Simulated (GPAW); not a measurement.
Consider ZnCdTeSe (R3m).

```xyz
4
Lattice="2.1854 1.2618 7.2126 -2.1854 1.2618 7.2126 0.0000 -2.5235 7.2126" Properties=species:S:1:pos:R:3 pbc="T T T"
Te    0.0000    0.0000   10.9635
Cd    0.0000    0.0000    2.5596
Se    0.0000    0.0000   21.5266
Zn    0.0000    0.0000   13.6350
```

Absorber: atom 3, with 3 Zn at 2.61 Å and 1 Cd at 2.67 Å (tetrahedral, site symmetry 3m). Method: GPAW, LDA, excited-electron core hole (neutral cell), 12-atom cell with 7.6 Å between holes, 4×4×4 k points, dipole transitions, Gaussian full width 2.33 eV up to 4 eV, rising linearly to 3.5 eV at 25 eV.

**Question.** Where do the maxima of the Se K edge fall?

Main maxima up to 30 eV above the zero (height): 1.6 eV (1.43), 4.2 eV (1.35), 13.2 eV (0.93), 18.0 eV (0.95) and 28.0 eV (1.04). A K edge sees empty p states on the absorber. 

The Se K spectrum (energy from the lowest empty level; intensity scaled to a mean of 1 over the first 20 eV; polarised curves are means over the symmetry-equivalent atoms):

| E (eV) | isotropic | ε ⊥ c | ε ∥ c |
| --- | --- | --- | --- |
| -2.0 | 0.03 | 0.03 | 0.02 |
| -1.5 | 0.09 | 0.10 | 0.07 |
| -1.0 | 0.22 | 0.24 | 0.19 |
| -0.5 | 0.46 | 0.49 | 0.41 |
| 0.0 | 0.78 | 0.81 | 0.73 |
| 0.5 | 1.11 | 1.12 | 1.09 |
| 1.0 | 1.35 | 1.33 | 1.38 |
| 1.5 | 1.43 | 1.40 | 1.49 |
| 2.0 | 1.39 | 1.37 | 1.44 |
| 2.5 | 1.32 | 1.33 | 1.30 |
| 3.0 | 1.29 | 1.35 | 1.18 |
| 3.5 | 1.32 | 1.42 | 1.11 |
| 4.0 | 1.35 | 1.48 | 1.09 |
| 4.5 | 1.35 | 1.47 | 1.11 |
| 5.0 | 1.31 | 1.39 | 1.14 |
| 5.5 | 1.25 | 1.29 | 1.17 |
| 6.0 | 1.18 | 1.18 | 1.19 |
| 6.5 | 1.10 | 1.06 | 1.18 |
| 7.0 | 0.98 | 0.92 | 1.11 |
| 7.5 | 0.85 | 0.77 | 1.01 |
| 8.0 | 0.73 | 0.65 | 0.89 |
| 8.5 | 0.67 | 0.60 | 0.80 |
| 9.0 | 0.65 | 0.61 | 0.75 |
| 9.5 | 0.69 | 0.66 | 0.74 |
| 10.0 | 0.73 | 0.72 | 0.75 |
| 10.5 | 0.78 | 0.78 | 0.78 |
| 11.0 | 0.81 | 0.82 | 0.80 |
| 11.5 | 0.85 | 0.87 | 0.81 |
| 12.0 | 0.88 | 0.92 | 0.81 |
| 12.5 | 0.91 | 0.97 | 0.80 |
| 13.0 | 0.93 | 1.00 | 0.78 |
| 13.5 | 0.93 | 1.00 | 0.77 |
| 14.0 | 0.91 | 0.98 | 0.76 |
| 14.5 | 0.89 | 0.95 | 0.76 |
| 15.0 | 0.87 | 0.92 | 0.77 |
| 15.5 | 0.87 | 0.90 | 0.80 |
| 16.0 | 0.88 | 0.90 | 0.85 |
| 16.5 | 0.90 | 0.90 | 0.91 |
| 17.0 | 0.93 | 0.91 | 0.96 |
| 17.5 | 0.94 | 0.91 | 1.00 |
| 18.0 | 0.95 | 0.91 | 1.02 |
| 18.5 | 0.94 | 0.90 | 1.01 |
| 19.0 | 0.93 | 0.90 | 0.99 |
| 19.5 | 0.92 | 0.89 | 0.97 |
| 20.0 | 0.91 | 0.89 | 0.95 |
| 20.5 | 0.90 | 0.89 | 0.93 |
| 21.0 | 0.89 | 0.88 | 0.90 |
| 21.5 | 0.87 | 0.86 | 0.88 |
| 22.0 | 0.84 | 0.84 | 0.85 |
| 22.5 | 0.82 | 0.82 | 0.83 |
| 23.0 | 0.81 | 0.80 | 0.82 |
| 23.5 | 0.80 | 0.79 | 0.83 |
| 24.0 | 0.82 | 0.80 | 0.85 |
| 24.5 | 0.84 | 0.81 | 0.90 |
| 25.0 | 0.88 | 0.84 | 0.95 |
| 25.5 | 0.92 | 0.88 | 1.01 |
| 26.0 | 0.96 | 0.92 | 1.06 |
| 26.5 | 1.00 | 0.95 | 1.09 |
| 27.0 | 1.02 | 0.98 | 1.11 |
| 27.5 | 1.04 | 1.00 | 1.12 |
| 28.0 | 1.04 | 1.01 | 1.10 |
| 28.5 | 1.03 | 1.01 | 1.08 |
| 29.0 | 1.02 | 1.00 | 1.06 |
| 29.5 | 1.01 | 0.99 | 1.03 |
| 30.0 | 0.99 | 0.98 | 1.00 |
| 30.5 | 0.96 | 0.96 | 0.98 |
| 31.0 | 0.94 | 0.93 | 0.96 |
| 31.5 | 0.92 | 0.92 | 0.94 |
| 32.0 | 0.91 | 0.90 | 0.93 |

The script folds with a Gaussian, whereas the core hole's own line is a Lorentzian, so the onset is too steep and the first peak too high. The unit cell's mesh shows no gap over 0.35 eV. That is right for a metallic compound; for a small-gap or correlated insulator it would be the fault of the functional or of the assumed magnetic order, and the hole would be screened too well. The structure is a computed Materials Project entry and may be a hypothetical form.

Run times and hardware (GPAW, LDA, ZnCdTeSe, cutoff 430 eV), all on 4 MPI ranks of Arm Neoverse V2, shared host:

| run | atoms | k-mesh | spectrum's k-mesh | empty bands | core hole | wall time |
| --- | --- | --- | --- | --- | --- | --- |
| SCF | 4 | 7×7×7 | – | – | – | 72 s |
| core-level spectrum | 12 | 4×4×4 | 4×4×4 | 215 | XCH | 13 min |

[Banner, clock and machine lines of the logs are left out without a mark of their own.]

[Logs are printed without paths, hosts, clocks, repeated set-up lines and the standing remarks that a program may print on its own settings, such as how far it seeks lower states.]

[Hosts, paths, dates, database ids (printed as entryN), source tags and the programs' standing remarks are cut or masked in the printed files.]

[Lists of maxima count a maximum above −3 eV only where it reaches 4 % of the highest in the window and stands out from its surroundings by 2 % of it (1.5 % where it reaches 55 %); shoulders and weaker maxima are passed over, and of the rest the first, up to two pre-edge ones and the few strongest are named.]
